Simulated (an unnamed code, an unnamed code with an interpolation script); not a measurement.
# Settings in Wannier-interpolated G0W0: NaTaO3 (P4/mbm)

Aim: vary the Wannier model and the GW settings for NaTaO3 (P4/mbm) and see what the interpolated bands lose.

Method: maximally localised Wannier functions, LDA, plane waves, PAW; PAW set soft_1, in the unnamed code.

### 1. The starting structure

The structure is tetragonal, space group P4/mbm (No. 127). Conventional cell: a = 5.550 Å, b = 5.550 Å, c = 3.933 Å, α = 90.00°, β = 90.00°, γ = 90.00°. Nearest to Na lie 12 O at 2.65 to 2.91 Å. Ta has 6 O at 1.97 Å nearest. O has 2 Ta at 1.97 Å and 4 Na at 2.78 Å nearest. O has 2 Ta at 1.97 Å and 4 Na at 2.65 to 2.91 Å nearest. Farther neighbours and most contacts between anions are not listed.

The cell and positions come from the Crystallography Open Database and are kept as given unless a step says otherwise. Spin-orbit coupling is left out unless a step names it.

### 2. Wannier model on 8×8×8

File input.yaml:

```yaml
crystal:
  lattice:
    - [5.5503, 0.0, 0.0]
    - [0.0, 5.5503, 0.0]
    - [0.0, 0.0, 3.9335]
  atoms:
    - { symbol: Na, position: [0.0, 0.5, 0.5] }
    - { symbol: Na, position: [0.5, 0.0, 0.5] }
    - { symbol: Ta, position: [0.0, 0.0, 0.0] }
    - { symbol: Ta, position: [0.5, 0.5, 0.0] }
    - { symbol: O, position: [0.0, 0.0, 0.5] }
    - { symbol: O, position: [0.5, 0.5, 0.5] }
    - { symbol: O, position: [0.2741, 0.7741, 0.0] }
    - { symbol: O, position: [0.2259, 0.2741, 0.0] }
    - { symbol: O, position: [0.7259, 0.2259, 0.0] }
    - { symbol: O, position: [0.7741, 0.7259, 0.0] }
kpoints:
  mp_grid: { grid: [4, 4, 4] }
hamiltonian:
  xc: lda
  pseudopotentials: { kind: paw, paw: { folder: soft_1 }, xc_functional: pbe }
scf:
  occupations: { method: fixed }
  n_extra_bands: 64
output:
  wannier:
    kmesh: [8, 8, 8]
    projections: [{ species: O, l: p, shell: 2 }, { species: Ta, l: d, shell: 5 }]
    minimise: true
    write_hr: true
    seedname: w
    conv_tol: 1.0e-06
    max_iter: 20000
    stability_check: false
    disentanglement:
      window: [1.52, 18.68]
      frozen_window: [1.52, 11.99]
      conv_tol: 1.0e-08
```

Run with:

```sh
dft run input.yaml --threads 2 --pin off --max-ram 92160MiB --backend cuda --events-out ev --progress --plain --runs-dir out --devices 1 --max-vram 13GiB
```

Numbers of over 12 decimals in the logs are rounded to 6 here.

The log of the run:

```text
scf.n_extra_bands = 64 over 40 filled bands (N_el = 80.0): the run solves 104 bands
GPUs: using 1 of 1 available (devices: 1).
Engine: dft, x86_64-unknown-linux-gnu
Pseudopotentials: kind: paw
Pseudopotential: Na, paw, valence charge 9, recommended cutoff 420 eV (normal), soft_1/Na.paw
Pseudopotential: Ta, paw, valence charge 13, recommended cutoff 420 eV (normal), soft_1/Ta.paw
Pseudopotential: O, paw, valence charge 6, recommended cutoff 420 eV (normal), soft_1/O.paw
Functional definition: SPW92
  exchange = slater_x
  correlation = pw_c
device memory: the entry about to start is reckoned to put 2.6 GiB on a device that reports 48.0 GiB free (of which the cap on the GPU budget leaves the run 13.0 GiB)
GPU FFT provider: cuFFT
GPU libraries: cuBLAS 13.8.2, cuFFT 12.4.0, cuSOLVER 12.3.4
Crystal: 10 atoms, lattice volume = 121.175 Å³
Basis set: ecut = 420 eV, 2393 PW (Γ)
Bands: 104, of which v1, the nominal top of the filled ones, is band 40 counted from 1 (39 counted from 0)
Symmetry: 16 space group operations
Space group: P4/mbm (ITA 127), of the structure as read, at distance tolerance 4.9e-5 Å
k-points: 18 of 64
Non-local potential: Na, projectors of the file, l = 0: 3, l = 1: 2, l = 2: 1
Non-local potential: Ta, projectors of the file, l = 0: 3, l = 1: 2, l = 2: 2, l = 3: 1
Non-local potential: O, projectors of the file, l = 0: 2, l = 1: 2, l = 2: 1
PAW form: soft (Blöchl's): semilocal exchange-correlation on the pseudo side does not see the compensation charge
PAW frozen core: Na, regenerated for the run's functional, and the local potential with it (the file was generated under x = pbe(κ = 0.804, μ = 0.219515), c = pbe(β = 0.066725))
PAW frozen core: Ta, regenerated for the run's functional, and the local potential with it (the file was generated under x = pbe(κ = 0.804, μ = 0.219515), c = pbe(β = 0.066725))
PAW frozen core: O, regenerated for the run's functional, and the local potential with it (the file was generated under x = pbe(κ = 0.804, μ = 0.219515), c = pbe(β = 0.066725))
PAW one-centre angular grid: Na, 110 points (default); XC on 64 Gauss nodes
PAW one-centre angular grid: Ta, 590 points (default); XC on 64 Gauss nodes
PAW one-centre angular grid: O, 110 points (default); XC on 64 Gauss nodes
Initial density: superposition of atomic densities (chi_scale 0.1, normalization cell, long waves kept (reshape's long-wave potential 0.00 eV rms))
Initial wavefunctions: pseudopotential atomic-orbital guess
GPU buffer pool allocated for 43200 grid points (all kernels)
GPU transforms: local potential and band sums: pruned to the plane-wave sphere, on 40×40×27
Functional: x = slater, c = lda
[...]
SCF iter   3: F=—  HF=-25643.447149 eV  |F-HF|=—  |Δ(HF+E_count)|=   6.69e-2  Δρ=1.27e-2  dr2=1.85e-1  ethr=7.05e-4  ⟨swp⟩=2.0  Hψ=1423  notcnv=0  defer=1105
SCF iter   4: F=—  HF=-25643.414700 eV  |F-HF|=—  |Δ(HF+E_count)|=   3.24e-2  Δρ=4.45e-3  dr2=1.47e-2  ethr=2.31e-4  ⟨swp⟩=2.0  Hψ=1310  notcnv=0  defer=1110
SCF iter   5: F=—  HF=-25643.412219 eV  |F-HF|=—  |Δ(HF+E_count)|=   2.48e-3  Δρ=7.78e-4  dr2=4.73e-4  ethr=1.84e-5  ⟨swp⟩=1.9  Hψ=1748  notcnv=0  defer=1113
SCF iter   6: F=—  HF=-25643.412175 eV  |F-HF|=—  |Δ(HF+E_count)|=   4.38e-5  Δρ=3.35e-4  dr2=1.09e-4  ethr=5.91e-7  ⟨swp⟩=2.0  Hψ=1239  notcnv=0  defer=1049
SCF iter   7: F=—  HF=-25643.412062 eV  |F-HF|=—  |Δ(HF+E_count)|=   1.13e-4  Δρ=6.84e-5  dr2=3.57e-6  ethr=1.36e-7  ⟨swp⟩=2.0  Hψ=1286  notcnv=0  defer=1037
SCF iter   8: F=—  HF=-25643.412227 eV  |F-HF|=—  |Δ(HF+E_count)|=   1.65e-4  Δρ=1.68e-5  dr2=1.56e-7  ethr=4.46e-9  ⟨swp⟩=1.7  Hψ=1521  notcnv=0  defer=1037
SCF iter   9: F=-25643.412227 eV  HF=-25643.412227 eV  |F-HF|=1.56e-9  |Δ(HF+E_count)|=   1.11e-7  Δρ=1.46e-6  dr2=2.01e-9  ethr=1.25e-10  ⟨swp⟩=13.2  Hψ=13122  notcnv=0
SCF 1 converged in 9 iterations: F = -25643.412227 eV  dr2 = 2.01e-9
[...]
device memory: the entry about to start is reckoned to put 3.1 GiB (of the 3.2 GiB reckoned in all, the device holds 0.1 GiB already) on a device that reports 47.9 GiB free (of which the cap on the GPU budget leaves the run 12.9 GiB)
NSCF: frozen V_eff on 18 k-points
[...]
device memory: the entry about to start is reckoned to put 2.6 GiB on a device that reports 48.0 GiB free (of which the cap on the GPU budget leaves the run 13.0 GiB)
NSCF: frozen V_eff on 79 k-points
the Wannier pass solved 79 of the 512 points of its mesh, and has the states at the others by symmetry: states obtained by the crystal's operations at points that were solved too leave a residual of 4.22e-13 eV (read by the count's bands and the next), within 6.67e-6 eV
SCF converged after 9 iterations
Free energy (F): -25643.412227 eV
Harris-Foulkes:  -25643.412227 eV  (|F-HF|=1.56e-9)
Internal energy: -25643.412227 eV  (E = F + TS)
E sigma→0 (E₀):  -25643.412227 eV
Fermi energy:    7.340806 eV
--- Per-component energies (eV) ---
  E_band       = -838.500707
  E_kinetic    = 2007.712604
  E_local      = -6227.049038  (includes V_loc(G=0)·N_el)
  E_nonlocal   = 876.697670
  E_hartree    = 2142.936560
  E_xc         = -1128.672153
  E_vxc        = -1101.393813  (∫ρ·V_xc dr)
  E_paw        = -17576.409766  (= ΣΔE_a)
  E_vpaw       = -680.345253  (= ΣTr[D̂ρ^β])
  E_aug_tail   = 0.005176  (compensation charges beyond the density's cutoff)
  E_ewald      = -5740.014583
  E_core_change = 1.381303  (= ΣΔE_core)
  E_smearing   = -0.000000  (= −TS)
  E_closure    = -0.000000  (closes the sum)
  Σ components = -25643.412227   (vs F -25643.412227, Δ=0.00e0)
--- Band table (eV; the first three rows and the last of 18) ---
  k-point 0: bands = [... 36 lower, 6.5985, 6.6165, 6.6165, 7.1850, 9.5914, 9.5914, 9.6586, 12.0261, ... 60 higher]
  k-point 1: bands = [... 36 lower, 6.5475, 6.7438, 6.7438, 7.2039, 9.7087, 11.1558, 11.1558, 13.0633, ... 60 higher]
  k-point 2: bands = [... 36 lower, 6.5443, 7.2196, 7.3408, 7.3408, 9.7600, 12.5475, 12.5475, 13.6586, ... 60 higher]
  k-point 17: bands = [... 36 lower, 5.7575, 5.7575, 7.3117, 7.3117, 12.4859, 12.4859, 12.6053, 12.6053, ... 60 higher]
```

Wall time 31 s (1 × NVIDIA H100 80GB HBM3 (shared by 6 runs) with 2 threads of AMD EPYC 7R13 (Zen 3), shared host); peak memory 1.7 GiB.

In the SCF lines HF is the Harris–Foulkes energy and dr2 the Hartree energy of the density residual, in eV; the loop may stop once dr2 is under the threshold and the program's other checks hold. Hψ counts applications of the Hamiltonian.

The run ended with an error after its SCF cycle had converged; no result of it is taken.

### 3. Wannier model on 8×8×8

Localised functions give a small Hamiltonian that interpolates between mesh points at no cost.

Edit input.yaml of step 2 so:

```diff
@@ -35,3 +35,3 @@
     disentanglement:
-      window: [1.52, 18.68]
+      window: [1.52, 21.07]
       frozen_window: [1.52, 11.99]
```

The log of the run:

```text
[...]
GPUs: using 1 of 1 available (devices: 1).
[...]
GPU FFT provider: cuFFT
GPU libraries: cuBLAS 13.8.2, cuFFT 12.4.0, cuSOLVER 12.3.4
Crystal: 10 atoms, lattice volume = 121.175 Å³
Basis set: ecut = 420 eV, 2393 PW (Γ)
Bands: 104, of which v1, the nominal top of the filled ones, is band 40 counted from 1 (39 counted from 0)
Symmetry: 16 space group operations
[...]
k-points: 18 of 64
[...]
GPU buffer pool allocated for 43200 grid points (all kernels)
[...]
SCF iter   1: F=—  HF=-25644.484661 eV  |F-HF|=—  |Δ(HF+E_count)|=         —  Δρ=6.63e-2  dr2=3.29e0  ethr=3.10e-3  ⟨swp⟩=4.0  Hψ=6512  notcnv=0  defer=1060
[...]
SCF iter   9: F=-25643.412227 eV  HF=-25643.412227 eV  |F-HF|=1.56e-9  |Δ(HF+E_count)|=   1.11e-7  Δρ=1.46e-6  dr2=2.01e-9  ethr=1.25e-10  ⟨swp⟩=13.2  Hψ=13122  notcnv=0
SCF 1 converged in 9 iterations: F = -25643.412227 eV  dr2 = 2.01e-9
[...]
NSCF: frozen V_eff on 18 k-points
[...]
SCF converged after 9 iterations
Free energy (F): -25643.412227 eV
[...]
Internal energy: -25643.412227 eV  (E = F + TS)
E sigma→0 (E₀):  -25643.412227 eV
Fermi energy:    7.340806 eV
[...]
--- Band table (eV; the first three rows and the last of 18) ---
  k-point 0: bands = [... 36 lower, 6.5985, 6.6165, 6.6165, 7.1850, 9.5914, 9.5914, 9.6586, 12.0261, ... 60 higher]
  k-point 1: bands = [... 36 lower, 6.5475, 6.7438, 6.7438, 7.2039, 9.7087, 11.1558, 11.1558, 13.0633, ... 60 higher]
  k-point 2: bands = [... 36 lower, 6.5443, 7.2196, 7.3408, 7.3408, 9.7600, 12.5475, 12.5475, 13.6586, ... 60 higher]
  k-point 17: bands = [... 36 lower, 5.7575, 5.7575, 7.3117, 7.3117, 12.4859, 12.4859, 12.6053, 12.6053, ... 60 higher]
Wannier search: line search 1 of at most 20000: gauge-dependent spread (as the search counts it) 1.2982092 Å², largest recent change 2.4e-1 Å² against conv_tol 1.0e-6 Å², 0 stops escaped
```

Elapsed: 23 s, on 1 × NVIDIA H100 80GB HBM3 (shared by 6 runs) with 2 threads; peak memory 1.7 GiB.

Numbers from this step:

- gauge-invariant spread: 28.39 Å²
- diagonal spread: 8.35e-5 Å²
- off-diagonal spread: 0.5769 Å²
- total spread: 28.97 Å²
- least projectability: 0.3895
- localisation steps: 70
- disentanglement steps: 325
- r.m.s. interpolation error: 3.36e-4 eV
- r.m.s. error near the gap: 4.92e-4 eV

Near the gap the model misses directly solved bands by 0.5 meV r.m.s. and by 9 meV at most in the window tested. This tests the starting bands, not the corrections carried with them.

Frozen up to 4.65 eV; above it the model need not follow the bands. Electronic bands along the path, in eV, zero at the valence-band top:

| point | band 37 | band 38 | band 39 | band 40 | band 41 | band 42 | band 43 | band 44 |
| --- | --- | --- | --- | --- | --- | --- | --- | --- |
| Γ | -0.74 | -0.72 | -0.72 | -0.16 | 2.25 | 2.25 | 2.32 | 5.21 |
| halfway | -1.24 | -0.97 | -0.95 | -0.31 | 2.72 | 2.80 | 3.17 | 4.78 |
| X | -1.29 | -1.29 | -0.69 | -0.69 | 3.76 | 3.76 | 3.89 | 3.89 |
| halfway | -1.11 | -1.11 | -1.06 | -1.06 | 2.83 | 2.83 | 4.76 | 4.76 |
| M | -0.83 | -0.83 | -0.83 | -0.83 | 2.36 | 2.36 | 5.08 | 5.08 |
| halfway | -1.31 | -0.83 | -0.83 | -0.59 | 2.31 | 3.79 | 3.84 | 3.86 |
| Γ | -0.74 | -0.72 | -0.72 | -0.16 | 2.25 | 2.25 | 2.32 | 5.21 |
| halfway | -0.79 | -0.60 | -0.60 | -0.14 | 2.37 | 3.81 | 3.81 | 5.80 |
| Z | -0.80 | -0.12 | 0.00 | 0.00 | 2.42 | 5.21 | 5.21 | 6.32 |
| halfway | -1.00 | -0.31 | -0.19 | -0.10 | 3.25 | 5.32 | 5.39 | 6.00 |
| R | -0.76 | -0.76 | -0.45 | -0.45 | 4.71 | 4.71 | 5.73 | 5.73 |
| halfway | -1.26 | -1.26 | -0.16 | -0.16 | 4.95 | 4.95 | 5.40 | 5.40 |
| A | -1.58 | -1.58 | -0.03 | -0.03 | 5.15 | 5.15 | 5.26 | 5.26 |
| halfway | -0.63 | -0.60 | -0.58 | -0.01 | 3.90 | 5.24 | 5.72 | 5.77 |
| Z | -0.80 | -0.12 | 0.00 | 0.00 | 2.42 | 5.21 | 5.21 | 6.32 |
| jump to X | -1.29 | -1.29 | -0.69 | -0.69 | 3.76 | 3.76 | 3.89 | 3.89 |
| halfway | -0.84 | -0.84 | -0.58 | -0.58 | 4.41 | 4.41 | 4.75 | 4.75 |
| R | -0.76 | -0.76 | -0.45 | -0.45 | 4.71 | 4.71 | 5.73 | 5.73 |
| jump to M | -0.83 | -0.83 | -0.83 | -0.83 | 2.36 | 2.36 | 5.08 | 5.08 |
| halfway | -1.39 | -1.39 | -0.57 | -0.57 | 3.89 | 3.89 | 5.12 | 5.12 |
| A | -1.58 | -1.58 | -0.03 | -0.03 | 5.15 | 5.15 | 5.26 | 5.26 |

The same for Kohn-Sham, solved directly:

```csv
point,band 37,band 38,band 39,band 40,band 41,band 42,band 43,band 44
Γ,-0.74,-0.72,-0.72,-0.16,2.25,2.25,2.32,4.69
X,-1.29,-1.29,-0.69,-0.69,3.76,3.76,3.89,3.89
M,-0.83,-0.83,-0.83,-0.83,2.36,2.36,5.08,5.08
Γ,-0.74,-0.72,-0.72,-0.16,2.25,2.25,2.32,4.69
Z,-0.80,-0.12,0.00,0.00,2.42,5.21,5.21,6.32
R,-0.76,-0.76,-0.45,-0.45,4.69,4.69,5.67,5.67
A,-1.58,-1.58,-0.03,-0.03,5.15,5.15,5.26,5.26
Z,-0.80,-0.12,0.00,0.00,2.42,5.21,5.21,6.32
X,-1.29,-1.29,-0.69,-0.69,3.76,3.76,3.89,3.89
R,-0.76,-0.76,-0.45,-0.45,4.69,4.69,5.67,5.67
M,-0.83,-0.83,-0.83,-0.83,2.36,2.36,5.08,5.08
A,-1.58,-1.58,-0.03,-0.03,5.15,5.15,5.26,5.26
```

### 4. Wannier model on 4×4×4

Edit input.yaml of step 3 so:

```diff
@@ -26,3 +26,3 @@
   wannier:
-    kmesh: [8, 8, 8]
+    kmesh: [4, 4, 4]
     projections: [{ species: O, l: p, shell: 2 }, { species: Ta, l: d, shell: 5 }]
```

The log of the run:

```text
[...]
GPUs: using 1 of 1 available (devices: 1).
[...]
GPU FFT provider: cuFFT
GPU libraries: cuBLAS 13.8.2, cuFFT 12.4.0, cuSOLVER 12.3.4
Crystal: 10 atoms, lattice volume = 121.175 Å³
Basis set: ecut = 420 eV, 2393 PW (Γ)
Bands: 104, of which v1, the nominal top of the filled ones, is band 40 counted from 1 (39 counted from 0)
Symmetry: 16 space group operations
[...]
k-points: 18 of 64
[...]
GPU buffer pool allocated for 43200 grid points (all kernels)
[...]
SCF iter   1: F=—  HF=-25644.484661 eV  |F-HF|=—  |Δ(HF+E_count)|=         —  Δρ=6.63e-2  dr2=3.29e0  ethr=3.10e-3  ⟨swp⟩=4.0  Hψ=6512  notcnv=0  defer=1060
[...]
SCF iter   9: F=-25643.412227 eV  HF=-25643.412227 eV  |F-HF|=1.56e-9  |Δ(HF+E_count)|=   1.11e-7  Δρ=1.46e-6  dr2=2.01e-9  ethr=1.25e-10  ⟨swp⟩=13.2  Hψ=13122  notcnv=0
SCF 1 converged in 9 iterations: F = -25643.412227 eV  dr2 = 2.01e-9
[...]
SCF converged after 9 iterations
Free energy (F): -25643.412227 eV
[...]
Internal energy: -25643.412227 eV  (E = F + TS)
E sigma→0 (E₀):  -25643.412227 eV
Fermi energy:    7.340806 eV
[...]
--- Band table (eV; the first three rows and the last of 18) ---
  k-point 0: bands = [... 36 lower, 6.5985, 6.6165, 6.6165, 7.1850, 9.5914, 9.5914, 9.6586, 12.0261, ... 60 higher]
  k-point 1: bands = [... 36 lower, 6.5475, 6.7438, 6.7438, 7.2039, 9.7087, 11.1558, 11.1558, 13.0633, ... 60 higher]
  k-point 2: bands = [... 36 lower, 6.5443, 7.2196, 7.3408, 7.3408, 9.7600, 12.5475, 12.5475, 13.6586, ... 60 higher]
  k-point 17: bands = [... 36 lower, 5.7575, 5.7575, 7.3117, 7.3117, 12.4859, 12.4859, 12.6053, 12.6053, ... 60 higher]
[...]
```

It took 15 s on 1 × NVIDIA H100 80GB HBM3 (shared by 6 runs) with 2 threads; peak memory 1 GiB; 14 s of CPU time.

This step gave:

| Property | Result |
| --- | --- |
| gauge-invariant spread | 27.35 Å² |
| diagonal spread | 7.56e-5 Å² |
| off-diagonal spread | 0.6192 Å² |
| total spread | 27.97 Å² |
| least projectability | 0.3890 |
| localisation steps | 24 |
| disentanglement steps | 96 |
| r.m.s. interpolation error | 0.001552 eV |
| r.m.s. error near the gap | 0.001999 eV |

Near the gap the model misses directly solved bands by 2.0 meV r.m.s. and by 29 meV at most in the window tested. This tests the starting bands, not the corrections carried with them.

Frozen up to 4.65 eV; above it the model need not follow the bands. Electronic bands along the path, in eV, zero at the valence-band top; v1 is the highest filled band, c1 the lowest empty one:

| point | v4 | v3 | v2 | v1 | c1 | c2 | c3 | c4 |
| --- | --- | --- | --- | --- | --- | --- | --- | --- |
| Γ | -0.74 | -0.72 | -0.72 | -0.16 | 2.25 | 2.25 | 2.32 | 5.21 |
| halfway | -1.24 | -0.97 | -0.95 | -0.31 | 2.72 | 2.80 | 3.17 | 4.78 |
| X | -1.29 | -1.29 | -0.69 | -0.69 | 3.76 | 3.76 | 3.89 | 3.89 |
| halfway | -1.11 | -1.11 | -1.06 | -1.06 | 2.83 | 2.83 | 4.77 | 4.77 |
| M | -0.83 | -0.83 | -0.83 | -0.83 | 2.36 | 2.36 | 5.08 | 5.08 |
| halfway | -1.31 | -0.83 | -0.83 | -0.59 | 2.31 | 3.79 | 3.84 | 3.86 |
| Γ | -0.74 | -0.72 | -0.72 | -0.16 | 2.25 | 2.25 | 2.32 | 5.21 |
| halfway | -0.79 | -0.60 | -0.60 | -0.14 | 2.37 | 3.81 | 3.81 | 5.81 |
| Z | -0.80 | -0.12 | 0.00 | 0.00 | 2.42 | 5.21 | 5.21 | 6.32 |
| halfway | -1.00 | -0.31 | -0.19 | -0.10 | 3.25 | 5.32 | 5.39 | 6.01 |
| R | -0.76 | -0.76 | -0.45 | -0.45 | 4.73 | 4.73 | 5.73 | 5.73 |
| halfway | -1.26 | -1.26 | -0.16 | -0.16 | 4.97 | 4.97 | 5.40 | 5.40 |
| A | -1.58 | -1.58 | -0.03 | -0.03 | 5.15 | 5.15 | 5.26 | 5.26 |
| halfway | -0.63 | -0.60 | -0.58 | -0.01 | 3.90 | 5.24 | 5.73 | 5.77 |
| Z | -0.80 | -0.12 | 0.00 | 0.00 | 2.42 | 5.21 | 5.21 | 6.32 |
| jump to X | -1.29 | -1.29 | -0.69 | -0.69 | 3.76 | 3.76 | 3.89 | 3.89 |
| halfway | -0.84 | -0.84 | -0.58 | -0.58 | 4.41 | 4.41 | 4.76 | 4.76 |
| R | -0.76 | -0.76 | -0.45 | -0.45 | 4.73 | 4.73 | 5.73 | 5.73 |
| jump to M | -0.83 | -0.83 | -0.83 | -0.83 | 2.36 | 2.36 | 5.08 | 5.08 |
| halfway | -1.39 | -1.39 | -0.57 | -0.57 | 3.89 | 3.89 | 5.12 | 5.12 |
| A | -1.58 | -1.58 | -0.03 | -0.03 | 5.15 | 5.15 | 5.26 | 5.26 |

The same for Kohn-Sham, solved directly:

```
point     v4     v3     v2     v1    c1    c2    c3    c4
    Γ  -0.74  -0.72  -0.72  -0.16  2.25  2.25  2.32  4.69
    X  -1.29  -1.29  -0.69  -0.69  3.76  3.76  3.89  3.89
    M  -0.83  -0.83  -0.83  -0.83  2.36  2.36  5.08  5.08
    Γ  -0.74  -0.72  -0.72  -0.16  2.25  2.25  2.32  4.69
    Z  -0.80  -0.12   0.00   0.00  2.42  5.21  5.21  6.32
    R  -0.76  -0.76  -0.45  -0.45  4.69  4.69  5.67  5.67
    A  -1.58  -1.58  -0.03  -0.03  5.15  5.15  5.26  5.26
    Z  -0.80  -0.12   0.00   0.00  2.42  5.21  5.21  6.32
    X  -1.29  -1.29  -0.69  -0.69  3.76  3.76  3.89  3.89
    R  -0.76  -0.76  -0.45  -0.45  4.69  4.69  5.67  5.67
    M  -0.83  -0.83  -0.83  -0.83  2.36  2.36  5.08  5.08
    A  -1.58  -1.58  -0.03  -0.03  5.15  5.15  5.26  5.26
```

(Continued in part 2 of 2.)

[Paths, hosts, dates, memory and timing lines, banners, echoed tables and standing remarks are left out of the program output.]

[Logs are printed without paths, hosts, clocks, repeated set-up lines and the standing remarks that a program may print on its own settings, such as how far it seeks lower states.]

[Runs of the session that timed out or met a known fault of the program may be left out.]

[Hosts, paths, dates, database ids (printed as entryN), source tags and the programs' standing remarks are cut or masked in the printed files.]
